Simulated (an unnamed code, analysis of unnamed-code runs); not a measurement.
# AlN (F-43m): V_Al, q = 0, part 2 of 2

One charge state (0) of a vacancy in AlN (F-43m), run in a cell of 54 host atoms with 1 Al taken out.

unnamed code; plane-wave PAW DFT, PBE; relaxation and single points of a defect supercell.

So far: Set-up; Relaxing the atoms, PBE.

### 3. Levels and charges at this geometry

Level of this step: plane-wave PAW DFT, PBE; single point of a neutral defect supercell on the structure relaxed with PBE; PAW set soft_1 (unnamed code).

Defect states can disperse in a cell of this size, so the energy is taken again at a 2×2×2 shifted mesh, on the relaxed structure. This run also reports how far each state near the gap is spread, and the spin density at the nuclei.

The sampling is now a 2×2×2 shifted mesh.

The input, q0_M1.point/input.yaml:

```yaml
crystal:
  checkpoint: "../q0_M1.relax_smeared.run"
  host: checkpoint
basis:
  ecutwfc: 420
  xc_grid: 2
hamiltonian:
  xc: pbe
  pseudopotentials: { kind: paw, paw: { folder: soft_1 } }
kpoints:
  mp_grid: { grid: [2, 2, 2], shift: [0.5, 0.5, 0.5] }
magnetization:
  spin_polarized: true
  initial_magnetization: 1
  spin_locking: { lock_magnetization: hard }
scf:
  occupations: { method: fermi_dirac, width: 0.01 }
  max_iter: 80
output:
  forces: true
  eigenvalues: true
  charged_corrections:
    epsilon: 4.64
    static_epsilon: 8.51
    defect_position: [0.333333, 0.666667, 0.666667]
  eigenstates: { localisation: true }
  populations: true
  efg: {}
checkpoint:
  read: "../q0_M1.relax_smeared.run"
  write: "../q0_M1.point.run"
  compress: false
  write_wavefunctions: false
  write_every: 100000
```

On the command line:

```sh
dft run input.yaml --threads 4 --pin off --max-ram 7536MiB --backend cpu --events-out ev --progress --plain --runs-dir out
```

Numbers of over 12 decimals in the logs are rounded to 6 here.

The program printed:

```text
[...]
crystal.checkpoint: the structure is that of <dir>, a `relax` run, at its step 7: its result, under pbe at a charge of 0 e; 53 atoms read, 0 with a starting moment; crystal.structure_sha256 for this input is
[...]
Crystal: 53 atoms, lattice volume = 575.972 Å³
Basis set: ecut = 420 eV, 11191 PW (Γ), exchange–correlation on 128×128×128 points (8 copies of the dense FFT grid, shifted against one another)
Bands: 160, of which v1, the nominal top of the filled ones, is band 107 counted from 1 (106 counted from 0)
Symmetry: 1 space group operations
[...]
k-points: 4 of 8 (time reversal used)
[...]
Stability of the state it starts from, as read at its close in the collinear treatment: not read negative (Ritz values of 1 − χ₀K, real part plus size of imaginary part, from 0.97 to 1.5, by its mixing steps under no symmetry); [...]
Starting moments: Σ|m| = 1 μB on 53 of 53 sites; this step starts from the density that it was given
[...]
iter 1 solved again at ethr=1.37e-4 eV; its pass at ethr=3.10e-3 eV (dr2=2.91e-1 eV) is discarded
[...]
SCF iter  11: F=-24407.337091 eV  HF=-24407.337091 eV  |F-HF|=3.08e-8  |Δ(HF+E_count)|=   5.02e-8  Δρ=1.62e-6 (↑7.51e-7 ↓1.62e-6)  dr2=4.14e-8  dr2_m=2.08e-9  M=1.000 μB ∫|m|=2.756 μB  ethr=4.69e-11  ⟨swp⟩=11.2  Hψ=6924  notcnv=0
SCF 1 converged in 11 iterations: F = -24407.337091 eV  dr2 = 4.14e-8
[...]
SCF converged after 11 iterations
[...]
Magnetization: 1.0000 μB (107.0000 up, 106.0000 down)
Absolute magnetization: 2.7617 μB (∫|ρ↑−ρ↓|, with the PAW one-centre terms)
[...]
Per-site moments (μB) at R_I (Å): [(3.5446653970751507e-5, 0.786902), (0.000436308, 0.786196), (-1.977153468547341e-5, 0.786550), [... 50 left out ...]
Free energy (F): -24407.337091 eV
[...]
Internal energy: -24407.337091 eV  (E = F + TS)
E sigma→0 (E₀):  -24407.337091 eV
Fermi energy:    7.094400 (↑ 6.966460, ↓ 7.105657) eV
[...]
--- Forces (eV/Å), atoms counted from 1 ---
  atom   1  Al    -0.02561766    -0.00860929     0.00317552
  atom   2  N      0.01246149     0.00413766    -0.00435610
  [... 10 atoms left out ...]
  atom  13  Al    -0.01489290    -0.00540472     0.02523631
  [... 3 atoms left out ...]
  atom  17  Al     0.05884992    -0.02320795    -0.03284253
  atom  18  N     -0.09718742     0.11636532     0.08833084
  [... 6 atoms left out ...]
  atom  25  Al    -0.00777649    -0.01342600     0.02394519
  [... 3 atoms left out ...]
  atom  29  Al    -0.02269221     0.05917276    -0.03317791
  atom  30  N      0.11673547    -0.09799628     0.08878959
  atom  31  Al    -0.05380709    -0.05245431     0.06798395
  [... 2 atoms left out ...]
  atom  34  N      0.07709030     0.07708473    -0.08423846
  atom  35  N     -0.10768876    -0.10805440    -0.13559773
  [... 10 atoms left out ...]
  atom  46  Al    -0.03094556     0.05517660    -0.08525223
  [... 7 atoms left out ...]
  max |Σ_I F_I| component: 5.25e-5 eV/Å
--- PAW observables at the nuclei: V_zz in 10²¹ V/m², potentials from the cell's mean, atoms counted from 1 ---
  [... 24 lines on atoms farther from the defect left out ...]
  atom  13  Al V_zz =    -1.126430   η = 0.7584   by run symmetry: allowed
            electrostatic potential = -1230.720699 V   contact ρ = 10126.506610 e/Å³   contact ρ_s (e/Å³): all electrons -0.111027, valence -0.112658
  [... 6 lines on atoms farther from the defect left out ...]
  atom  17  Al V_zz =    -1.062378   η = 0.7379   by run symmetry: allowed
[...]
atom  18  N  V_zz =    +6.396744   η = 0.0033   by run symmetry: allowed
[...]
atom  25  Al V_zz =    -1.128979   η = 0.7648   by run symmetry: allowed
[...]
atom  29  Al V_zz =    -1.062929   η = 0.7378   by run symmetry: allowed
[...]
atom  30  N  V_zz =    +6.395732   η = 0.0034   by run symmetry: allowed
[...]
atom  31  Al V_zz =    -1.157401   η = 0.7522   by run symmetry: allowed
[...]
atom  34  N  V_zz =    +8.909068   η = 0.0010   by run symmetry: allowed
[...]
atom  35  N  V_zz =    +6.031818   η = 0.0030   by run symmetry: allowed
[...]
atom  46  Al V_zz =    -1.074538   η = 0.7177   by run symmetry: allowed
[...]
--- Band table (eV; the first three rows and the last of 8) ---
[...]
[... further k-points left out ...]
--- Löwdin populations: 53 sites ---
  site symbol       q [e]    m [muB]
     0     Al      1.9445    -0.0000
     1      N      5.9907     0.0006
  [... 10 atoms left out ...]
    12     Al      1.9404    -0.0123
  [... 3 atoms left out ...]
    16     Al      1.9424    -0.0116
    17      N      5.8063     0.5516
  [... 6 atoms left out ...]
    24     Al      1.9403    -0.0123
  [... 3 atoms left out ...]
    28     Al      1.9424    -0.0116
    29      N      5.8064     0.5516
    30     Al      1.9408    -0.0109
  [... 2 atoms left out ...]
    33      N      5.7319    -0.7200
    34      N      5.8178     0.5038
  [... 10 atoms left out ...]
    45     Al      1.9417    -0.0107
  [... 7 atoms left out ...]
  spilling = 0.007302 (of n_electrons = 213.000000)
```

It took 55 s on 4 threads of Arm Neoverse V2, shared host; peak memory 2.1 GiB.

Under PBE at a 2×2×2 shifted mesh the largest force component on this structure is 0.14 eV/Å, so it isn't at rest in these settings.

From eigenstates.tsv, first k-point; energies on the run's zero. The participation number counts the atoms that a state is spread over, of 53; bands count from 0.

| spin | band | energy (eV) | occupation | participation | largest share on | share |
| --- | --- | --- | --- | --- | --- | --- |
| down | 100 | 6.032 | 1.00 | 25.3 | N20 | 0.09 |
| down | 101 | 6.091 | 1.00 | 25.7 | N35 | 0.10 |
| down | 102 | 6.119 | 1.00 | 25.7 | N41 | 0.07 |
| down | 103 | 6.248 | 1.00 | 30.3 | N35 | 0.06 |
| down | 104 | 6.256 | 1.00 | 26.7 | N35 | 0.08 |
| down | 105 | 6.880 | 1.00 | 8.2 | N35 | 0.19 |
| down | 106 | 7.524 | 0.00 | 3.9 | N35 | 0.46 |
| down | 107 | 7.736 | 0.00 | 3.8 | N18 | 0.36 |
| down | 108 | 10.878 | 0.00 | 46.6 | N10 | 0.04 |
| down | 109 | 10.997 | 0.00 | 46.8 | Al9 | 0.03 |
| down | 110 | 11.004 | 0.00 | 46.9 | Al9 | 0.04 |
| up | 101 | 6.041 | 1.00 | 26.3 | N35 | 0.07 |
| up | 102 | 6.054 | 1.00 | 27.7 | N35 | 0.07 |
| up | 103 | 6.200 | 1.00 | 28.7 | N37 | 0.06 |
| up | 104 | 6.223 | 1.00 | 29.7 | N37 | 0.05 |
| up | 105 | 6.499 | 1.00 | 4.3 | N35 | 0.45 |
| up | 106 | 6.656 | 1.00 | 5.7 | N18 | 0.28 |
| up | 107 | 7.499 | 0.00 | 2.6 | N34 | 0.61 |
| up | 108 | 10.867 | 0.00 | 46.5 | N10 | 0.04 |
| up | 109 | 10.996 | 0.00 | 47.7 | N2 | 0.03 |
| up | 110 | 10.999 | 0.00 | 46.9 | Al9 | 0.04 |
| up | 111 | 11.004 | 0.00 | 47.5 | Al11 | 0.03 |

Under PBE at the first k-point of a 2×2×2 shifted mesh, the highest filled state is spin down, spread over 8 of 53 atoms, and the lowest empty one, 0.62 eV above it, is spin up, spread over 3 of 53 atoms.

Löwdin populations of the atoms near the centre, and their excess over far atoms of the same element, which can also hold differences between inequivalent host sites (the log counts sites from 0):

| atom | distance from the centre (Å) | electrons | excess |
| --- | --- | --- | --- |
| N30 | 2.14 | 5.806 | -0.176 |
| N18 | 2.15 | 5.806 | -0.176 |
| N35 | 2.15 | 5.818 | -0.164 |
| N34 | 2.19 | 5.732 | -0.250 |
| Al29 | 3.12 | 1.942 | -0.003 |
| Al25 | 3.12 | 1.940 | -0.005 |
| Al46 | 3.12 | 1.942 | -0.003 |
| Al17 | 3.12 | 1.942 | -0.003 |

The largest moments in the atoms' spheres: N34 -0.47, N18 0.36, N30 0.36, N35 0.33, N24 0.07, N53 0.07 μB.

### 4. Summary of results

| Item | Value |
| --- | --- |
| charge | 0 |
| total moment | 1.00 μB, locked in the input |
| energy over the lowest state of this charge, uncorrected | 0.08 eV |
| energy gained in the first finished relaxation of this state as set up | 2.35 eV, from the randomly displaced start |
| largest displacement from the ideal sites | 0.28 Å |
| atoms nearest to the centre | N 2.14, N 2.15, N 2.15, N 2.19, Al 3.12, Al 3.12, Al 3.12, Al 3.12, Al 3.12, Al 3.12, Al 3.12, Al 3.12, Al 3.12, Al 3.13 Å |
| highest filled state at the first k-point | spin down, spread over 8 of 53 atoms |
| lowest empty state at the first k-point | 0.62 eV above it, spin up, spread over 3 of 53 atoms |
| largest moment in an atom's sphere | -0.47 μB on N34 |

What this shows: With three holes on this vacancy, spin 3/2 (3 μB) is the likely ground state, so this state at a lower moment may be an excited one. place-levels (PBE) holds charge 0 at 3 μB (lowest) and 1 μB (0.08 eV over the lowest), and puts (0/−1) at 1.18 eV above the valence top, with a gap of 3.31 eV. At charge 0 the cell relaxes by 2.35 eV from its start (a figure that depends in part on that start) in its first finished relaxation; after the last one (PBE) atoms stand up to 0.28 Å from the ideal sites; at the first k-point the highest filled state is spread over 8 of 53 atoms and the lowest empty one lies 0.62 eV above it. Another run of this charge, with another spin or start, lies 0.08 eV lower under PBE at a 2×2×2 shifted mesh, a margin that sampling or further relaxation can turn. The energy fell by 2.355 eV from the randomly displaced start; against the sites as typed, N34 ends farthest off, by 0.28 Å, once the mean shift is taken out. What this leaves open: PBE makes the gap too small and tends to spread out bound carriers; force components of up to 0.14 eV/Å remain in a run at the final settings.

[Logs are printed without paths, hosts, clocks, repeated set-up lines and the standing remarks that a program may print on its own settings, such as how far it seeks lower states.]

[Hosts, paths, dates, database ids (printed as entryN), source tags and the programs' standing remarks are cut or masked in the printed files.]

[A defect's name tells the site on which it was built; relaxed atoms can leave that site.]

[For some hosts the program warned that the k-mesh of the response run may be too coarse for force constants and the static dielectric constant; such warnings are not shown here.]
